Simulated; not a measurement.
# HfSi2: spectral function in the small cell's zone, part 2 of 3

Aim: the bands of HfSi2 unfolded onto the small cell's zone, to see what the superstructure does to them.

DFT, PBE, plane-wave PAW, default files, scalar-relativistic (the session's first sound run).

So far: The structure; Unfolding onto the small cell.

## (2) Unfolding onto the small cell (continued)

Shapes are the site's partial DOS without matrix elements, which overweights lines from ligand s bands. Table of intensity by emission energy less the core level's binding energy, zero at the Fermi level; read off at these points; values in % of the unpolarised maximum:

```csv
emission energy less the core level's binding energy (eV),Hf L-beta5,Si K-beta,"Si K-beta, E along x","Si K-beta, E along y","Si K-beta, E along z","Si L2,3"
-14.0,10.1,1.47,1.38,1.31,1.70,5.20
-13.0,12.9,2.63,2.46,2.32,3.11,13.8
-12.0,16.7,5.80,5.36,5.08,6.94,40.7
-11.0,21.8,10.6,9.33,9.60,13.0,72.8
-10.0,27.8,15.1,13.1,11.9,20.3,93.5
-9.0,34.3,16.7,15.5,11.2,23.4,82.9
-8.0,41.3,19.5,17.1,17.0,24.4,94.9
-7.0,49.2,21.6,21.0,20.9,22.8,83.8
-6.0,59.1,34.3,37.2,31.9,33.7,46.1
-5.0,72.0,51.7,52.3,53.1,49.8,40.1
-4.0,86.8,70.7,74.0,68.2,69.7,35.6
-3.0,98.2,99.9,119,97.9,83.0,28.2
-2.5,100.0,92.4,99.1,105,73.0,20.8
-2.4,99.9,89.7,93.1,105,70.9,20.3
-2.0,98.0,74.3,70.7,92.6,59.6,19.9
-1.0,84.0,34.9,34.7,39.3,30.7,11.2
0.0,63.4,13.0,11.8,13.2,12.6,3.74
1.0,44.5,3.78,3.75,4.01,3.44,0.990
```

Sums over each group's atoms; left-over states aren't shared out by site. Site centres, by row:

```
group  element  shell  occupied states  centre of occupied part (eV)  centre up to the window's top (eV)
  Hf1       Hf     6s           0.9809                        -7.831                              -2.847
  Hf1       Hf     5d            6.937                         -3.59                             -0.7679
  Hf1       Hf     4f            27.98                        -11.95                              -11.94
  Si3       Si     3s            2.396                        -7.973                              -5.504
  Si3       Si     3p            5.365                         -4.34                              -2.805
  Si5       Si     3s            2.408                        -8.069                              -5.863
  Si5       Si     3p            5.352                        -4.317                              -2.582
```

The spectra weight each projected shell by its atomic cross section (Dirac–Hartree–Slater) and angular factor, for unpolarised light with the analyser at 54.7° from the beam. Broadening, on top of any smearing of the DOS itself: a Gaussian of 0.15 eV and a Lorentzian of 0.1 eV plus 0.08 times the binding energy (full widths), Fermi edge at 300 K. Curves are cut 10 eV under the photon energy, above any shell that the free atom's threshold puts out of reach, or at the lower edge of the window: 10.9 eV at 21.2 eV, 14.2 eV at 100 eV, 14.2 eV at 600 eV, 14.2 eV at 1486.7 eV and 14.2 eV at 9251.7 eV. A star in tables and legends marks shells that hold the states left over by the projection (0.5 % of the filled ones), a stand-in for orbitals that the files don't project on. Dipole terms alone, which is rough above 3 keV; no background, satellites or final-state effects.

How the area divides among the shells (%):

```csv
shell,21.2 eV,100 eV,600 eV,1486.7 eV,9251.7 eV
Hf 6s,0.0,0.1,0.0,0.1,2.8
Hf 5d,93.3,2.5,1.0,3.2,20.3
Hf 4f,0.0,88.4,97.9,95.0,67.4
Si 3s,1.6,2.9,0.6,1.2,8.5
Si 3p,4.7,6.1,0.5,0.4,0.6
```

Cross sections used, in Mb an electron:

```
shell  21.2 eV  100 eV  600 eV  1486.7 eV  9251.7 eV
Hf 6s    0.019  0.0078  8.2e-4     2.0e-4     7.6e-6
Hf 5d      4.4   0.045  0.0039     1.0e-3     7.9e-6
Hf 4f        -    0.39   0.097     0.0073     6.5e-6
Si 3s     0.13   0.076  0.0037     5.3e-4     4.8e-6
Si 3p     0.15   0.070  0.0013     8.8e-5     1.4e-7
```

States with weight above 0.08 nearest the zero at Γ of the zone, within the window kept, -9.0 to 3.1 eV (levels that the program groups as degenerate share a row):

```
E (eV)  weight, total
 -2.25           0.64
 -2.23           0.38
  0.17           0.38
  1.09           0.26
  1.33           0.08
  1.65           0.12
  1.79           0.35
  1.93           0.59
  2.21           0.45
  2.45           0.19
```

States with weight above 0.08 nearest the zero at Y of the zone, within the window kept, -9.0 to 3.1 eV (levels that the program groups as degenerate share a row):

```
E (eV)  weight, total
 -1.93           0.64
 -1.62           0.19
  0.48           0.37
  1.21           0.76
  1.36           0.10
  1.52           0.53
  1.95           0.09
  2.16           0.33
  2.18           0.54
  2.34           0.40
```

States with weight above 0.08 nearest the zero at C0 of the zone, within the window kept, -9.0 to 3.1 eV (levels that the program groups as degenerate share a row):

| E (eV) | weight, total |
| --- | --- |
| -2.76 | 0.39 |
| -2.52 | 0.19 |
| -1.86 | 0.14 |
| -0.30 | 0.16 |
| 0.06 | 0.46 |
| 0.16 | 0.36 |
| 0.32 | 0.69 |
| 0.72 | 0.35 |
| 2.04 | 0.44 |
| 2.46 | 0.43 |

States with weight above 0.08 nearest the zero at Σ0 of the zone, within the window kept, -9.0 to 3.1 eV (levels that the program groups as degenerate share a row):

```csv
E (eV),"weight, total"
-2.76,0.39
-2.52,0.19
-1.86,0.14
-0.30,0.16
0.06,0.46
0.16,0.36
0.32,0.69
0.72,0.35
2.04,0.44
2.46,0.43
```

The DOS rests on a finite mesh, so a small value at the Fermi level is uncertain. At the Fermi level the DOS is 1.19 states/eV a cell, and on the broadened curves Hf 5d holds 54 % of the total there.

## (3) With spin–orbit coupling

This step: DFT, PBE, plane-wave PAW, default files, with spin-orbit coupling.

Spin–orbit coupling splits and shifts levels of heavy atoms, so the bands are solved again with spinors.

input.yaml

```yaml
crystal:
  lattice:
    - [1.836, -7.285, 0.0]
    - [1.836, 7.285, 0.0]
    - [0.0, 0.0, 3.641]
  atoms:
    - { symbol: Hf, position: [0.106, 0.894, 0.25] }
    - { symbol: Hf, position: [0.894, 0.106, 0.75] }
    - { symbol: Si, position: [0.75, 0.25, 0.25] }
    - { symbol: Si, position: [0.25, 0.75, 0.75] }
    - { symbol: Si, position: [0.441, 0.559, 0.25] }
    - { symbol: Si, position: [0.559, 0.441, 0.75] }
kpoints:
  mp_grid: { grid: [10, 10, 10] }
scf:
  occupations: { method: fermi_dirac, width: 0.05 }
  n_extra_bands: 20
hamiltonian:
  xc: pbe
  pseudopotentials: { kind: paw_fr }
output:
  forces: true
  stress: true
  eigenstates:
    kpoints:
      - [0.0, 0.0, 0.0]
      - [-0.125, 0.125, 0.0]
      - [-0.25, 0.25, 0.0]
      - [-0.375, 0.375, 0.0]
      - [-0.5, 0.5, 0.0]
      - [0.375, -0.375, 0.0]
      # [... 43 more points ...]
      - [-0.473228, -0.473228, 0.5]
      - [0.5, -0.5, 0.5]
    e_range: [-9.0, 4.0]
    unfold: { supercell_matrix: [[2, -1, 0], [-1, 2, 0], [0, 0, 1]] }
magnetization:
  noncollinear: true
  spin_orbit: true
```

The run is started by

```console
> dft run input.yaml --threads 2 --pin off --max-ram 6144MiB --backend cpu --events-out ev --progress --plain --runs-dir out
```

Numbers of over 12 decimals in the logs are rounded to 6 here.

What it wrote:

```text
[...]
non-collinear run that drives no moment, with spin-orbit: no starting moment large enough to seed its density (crystal.atoms[].spin), no starting occupations that ask for one, no magnetisation constraint and no magnetic field, so the semilocal B_xc is pinned to zero
Crystal: 6 atoms, lattice volume = 97.399 Å³
Basis set: ecut = 420 eV, 1915 PW (Γ), FFT grids on a1+a2, a2, a3, exchange–correlation on 50×108×50 points (8 copies of the dense FFT grid, shifted against one another)
Bands: 88, of which v1, the nominal top of the filled ones, is band 68 counted from 1 (67 counted from 0)
Symmetry: 8 space group operations + 8 with time reversal
[...]
k-points: 186 of 1000
Projection manifold: j_resolved (fully-relativistic pseudo-atomic orbitals)
[...]
SCF iter   1: F=—  HF=-34026.991605 eV  |F-HF|=—  |Δ(HF+E_count)|=         —  Δρ=3.56e-2  dr2=2.22e0  dr2_m=0.00e0 (ungated)  ethr=3.10e-3  |M|=0.00e0 ∫|m|=0.00e0 μB  |m|>n=0.0e0 m-floor=0.0e0 τ_xc=0.0e0  β_m=0.30  ⟨swp⟩=5.7  Hψ=35462  notcnv=0  defer=374
[...]
spin=Noncollinear: Kerker preconditioning applied to the charge; magnetization (m_x, m_y, m_z) channels mix plain (no charge-response kernel on spin).
SCF iter   2: F=—  HF=-34026.825504 eV  |F-HF|=—  |Δ(HF+E_count)|=   1.66e-1  Δρ=2.74e-2  dr2=1.37e0  dr2_m=0.00e0 (ungated)  ethr=3.10e-3  |M|=0.00e0 ∫|m|=0.00e0 μB  |m|>n=0.0e0 m-floor=0.0e0 τ_xc=0.0e0  β_m=0.64  ⟨swp⟩=1.0  Hψ=9487  notcnv=0  defer=510
[...]
SCF iter   9: F=-34026.561834 eV  HF=-34026.561834 eV  |F-HF|=1.87e-8  |Δ(HF+E_count)|=   5.23e-8  Δρ=3.14e-6  dr2=1.72e-8  dr2_m=0.00e0 (ungated)  ethr=1.47e-10  |M|=0.00e0 ∫|m|=0.00e0 μB  |m|>n=0.0e0 m-floor=0.0e0 τ_xc=0.0e0  ⟨swp⟩=10.7  Hψ=38581  notcnv=0
SCF 1 converged in 9 iterations: F = -34026.561834 eV  dr2 = 1.72e-8
[...]
NSCF: frozen V_eff on 51 k-points
SCF converged after 9 iterations
Magnetization: |M| = 0.0000 μB,  M = (+0.0000, +0.0000, +0.0000) μB
Absolute magnetization: 0.0000 μB (∫|m|)
  site 0: m = (+0.0000, +0.0000, +0.0000) μB, |m| = 0.0000 μB  (R = 1.10 Å)
  site 1: m = (+0.0000, +0.0000, +0.0000) μB, |m| = 0.0000 μB  (R = 1.10 Å)
  site 2: m = (+0.0000, +0.0000, +0.0000) μB, |m| = 0.0000 μB  (R = 1.07 Å)
  site 3: m = (+0.0000, +0.0000, +0.0000) μB, |m| = 0.0000 μB  (R = 1.07 Å)
  site 4: m = (+0.0000, +0.0000, +0.0000) μB, |m| = 0.0000 μB  (R = 1.03 Å)
  site 5: m = (+0.0000, +0.0000, +0.0000) μB, |m| = 0.0000 μB  (R = 1.03 Å)
Free energy (F): -34026.561834 eV
[...]
Internal energy: -34026.550509 eV  (E = F + TS)
E sigma→0 (E₀):  -34026.556172 eV
Entropy (-TS):   -0.011325 eV (-1.888 meV/atom)
Fermi energy:    15.647282 eV
[...]
--- Forces (eV/Å), atoms counted from 1 ---
  atom   1  Hf     0.00000000     0.15432784     0.00000000
  atom   2  Hf     0.00000000    -0.15432784     0.00000000
  atom   3  Si     0.00000000     0.05370666     0.00000000
  atom   4  Si     0.00000000    -0.05370666     0.00000000
  atom   5  Si     0.00000000    -0.64995273     0.00000000
  atom   6  Si     0.00000000     0.64995273     0.00000000
  max |Σ_I F_I| component: 0.00e0 eV/Å
--- Stress (GPa, compression-positive) ---
        1.859830       0.000000       0.000000
        0.000000      -0.607854       0.000000
        0.000000       0.000000       1.580369
  P = ⅓ Tr σ = 0.9441 GPa (9.441 kbar)
--- Band table (eV; the first three rows and the last of 186) ---
  k-point 0: bands = [... 64 lower, 13.4025, 13.4025, 15.7969, 15.7969, 16.7211, 16.7211, 16.9607, 16.9607, ... 16 higher]
  k-point 1: bands = [... 64 lower, 13.8803, 13.8803, 16.1591, 16.1591, 16.3116, 16.3116, 16.6829, 16.6829, ... 16 higher]
  k-point 2: bands = [... 64 lower, 14.5272, 14.5272, 15.3910, 15.3910, 15.9969, 15.9969, 16.3766, 16.3766, ... 16 higher]
  k-point 185: bands = [... 64 lower, 14.7067, 14.7067, 14.7067, 14.7067, 15.6634, 15.6634, 15.6634, 15.6634, ... 16 higher]
```

The job ended after 4.5 min (2 threads of Arm Neoverse V1, shared host; peak memory 2.2 GiB; 8.9 min of CPU time).

Numbers from this step:

```
free energy             : -34026.5618 eV
energy at zero smearing : -34026.5562 eV
smearing term TS        : 0.01133 eV
Fermi energy            : 15.65 eV
pressure                : 0.9441 GPa
```

A(k,E), total over k along the path and E. Zero: Fermi level.

Values in eV⁻¹, 12 rows by 16 columns, each cell a mean:
```
1.96 1.86 1.77 1.97 1.30 1.05 0.96 0.81 1.83 1.25 1.48 1.41 0.79 0.93 1.05 0.90
2.44 2.63 2.92 2.37 0.88 1.57 1.22 1.59 2.22 1.26 1.68 0.59 0.58 1.15 1.21 0.42
0.63 0.74 0.83 1.61 2.36 1.13 1.32 0.83 1.04 1.87 1.49 0.76 0.43 0.26 0.12 0.89
0.37 0.34 0.44 0.30 1.26 1.38 0.50 0.42 0.27 1.09 1.97 0.91 0.09 0.07 0.07 0.54
0.40 0.83 0.34 0.76 0.31 0.56 0.90 0.75 0.35 0.61 0.29 1.32 0.25 0.13 0.12 0.48
2.13 1.86 2.35 1.79 1.17 0.38 0.96 2.45 2.10 1.09 0.55 0.76 1.68 1.62 1.00 1.90
1.58 1.90 2.14 1.22 1.10 1.81 2.23 1.26 1.31 0.39 0.09 0.59 0.91 2.05 4.25 3.36
0.47 0.29 0.74 0.65 0.23 0.55 0.56 0.29 0.72 0.21 0.12 0.14 1.22 1.05 2.10 2.35
0.09 0.19 0.12 1.29 1.18 0.62 0.22 0.24 0.12 0.50 0.24 0.41 0.42 0.80 0.44 0.18
0.03 0.04 0.05 0.23 1.52 1.19 0.44 0.16 0.03 0.47 0.17 0.05 0.19 0.73 0.08 0.06
0.06 0.16 0.10 1.21 0.83 0.47 0.21 0.16 0.02 0.31 0.11 0.03 0.30 0.61 0.06 0.04
0.15 0.14 0.73 0.14 0.07 0.43 0.12 0.20 0.15 0.35 0.46 0.15 0.68 1.03 0.48 0.06
```
Columns: k along the path (Å⁻¹) from 0 to 5.58 (not evenly spaced); rows upwards: E (eV) from -8.7 to 3.02.

Peaks of A(k,E) at the labelled points: for each region the eleven nearest the zero at most, each over 6 % of that point's highest, and the highest may be left out; weight and spread sum the levels within three half widths or 0.3 eV, so near peaks share levels. Peaks of the spectral function, the first 40 of 63 rows:

| point | weight on | E (eV) | A (1/eV) | weight near the peak | rms spread of levels (eV) |
| --- | --- | --- | --- | --- | --- |
| Γ | total | -3.8 | 2.587 | 1.149 | 0 |
| Γ | total | -3.04 | 2.172 | 1.26 | 0.185 |
| Γ | total | -2.26 | 4.53 | 2.521 | 0.154 |
| Γ | total | 0.16 | 1.685 | 0.741 | 0 |
| Γ | total | 1.08 | 1.513 | 0.698 | 0.104 |
| Γ | total | 1.9 | 3.837 | 2.971 | 0.188 |
| Γ | total | 2.18 | 3.246 | 4.047 | 0.301 |
| Γ | total | 2.54 | 3.243 | 2.347 | 0.178 |
| Y | total | -5.4 | 3.211 | 1.486 | 0 |
| Y | total | -3.64 | 2.627 | 1.44 | 0.181 |
| Y | total | -3.18 | 1.247 | 0.901 | 0.158 |
| Y | total | -2.86 | 1.757 | 1.7 | 0.275 |
| Y | total | -2.46 | 2.184 | 1.402 | 0.195 |
| Y | total | -1.94 | 3.08 | 1.655 | 0.132 |
| Y | total | 0.46 | 1.806 | 0.734 | 0 |
| Y | total | 1.24 | 4.331 | 2.728 | 0.149 |
| Y | total | 1.52 | 2.994 | 2.728 | 0.149 |
| Y | total | 2.16 | 4.822 | 2.742 | 0.099 |
| Y | total | 3 | 1.145 | 0.414 | 0 |
| C_0 | total | -5.72 | 2.907 | 2.31 | 0.217 |
| C_0 | total | -3.38 | 1.938 | 0.816 | 0 |
| C_0 | total | -2.76 | 2.349 | 1.425 | 0.128 |
| C_0 | total | -1.88 | 0.769 | 0.281 | 0 |
| C_0 | total | -0.3 | 1.384 | 1.219 | 0.183 |
| C_0 | total | 0.18 | 4.233 | 2.965 | 0.124 |
| C_0 | total | 0.3 | 4.269 | 3.662 | 0.225 |
| C_0 | total | 0.7 | 2.183 | 2.006 | 0.175 |
| C_0 | total | 2.04 | 2.211 | 1.758 | 0.206 |
| C_0 | total | 2.44 | 2.181 | 1.758 | 0.206 |
| SIGMA_0 | total | -5.72 | 2.907 | 2.31 | 0.217 |
| SIGMA_0 | total | -3.38 | 1.938 | 0.816 | 0 |
| SIGMA_0 | total | -2.76 | 2.349 | 1.425 | 0.128 |
| SIGMA_0 | total | -1.88 | 0.769 | 0.281 | 0 |
| SIGMA_0 | total | -0.3 | 1.384 | 1.219 | 0.183 |
| SIGMA_0 | total | 0.18 | 4.233 | 2.965 | 0.124 |
| SIGMA_0 | total | 0.3 | 4.269 | 3.662 | 0.225 |
| SIGMA_0 | total | 0.7 | 2.183 | 2.006 | 0.175 |
| SIGMA_0 | total | 2.04 | 2.211 | 1.758 | 0.206 |
| SIGMA_0 | total | 2.44 | 2.181 | 1.758 | 0.206 |
| Z | total | -8.4 | 0.443 | 0.205 | 0 |

Levels are drawn here with a half width of 0.15 eV, so heights of A(k,E) don't compare between steps with other widths.

[end of part 2 of 3]

[Logs are printed without paths, hosts, clocks, repeated set-up lines and the standing remarks that a program may print on its own settings, such as how far it seeks lower states.]

[Hosts, paths, dates, database ids (printed as entryN), source tags and the programs' standing remarks are cut or masked in the printed files.]

[Maps of the electrostatic potential energy from the program leave out the sawtooth potential of an applied field or a dipole correction, so their vacuum need not be flat; work functions include it.]
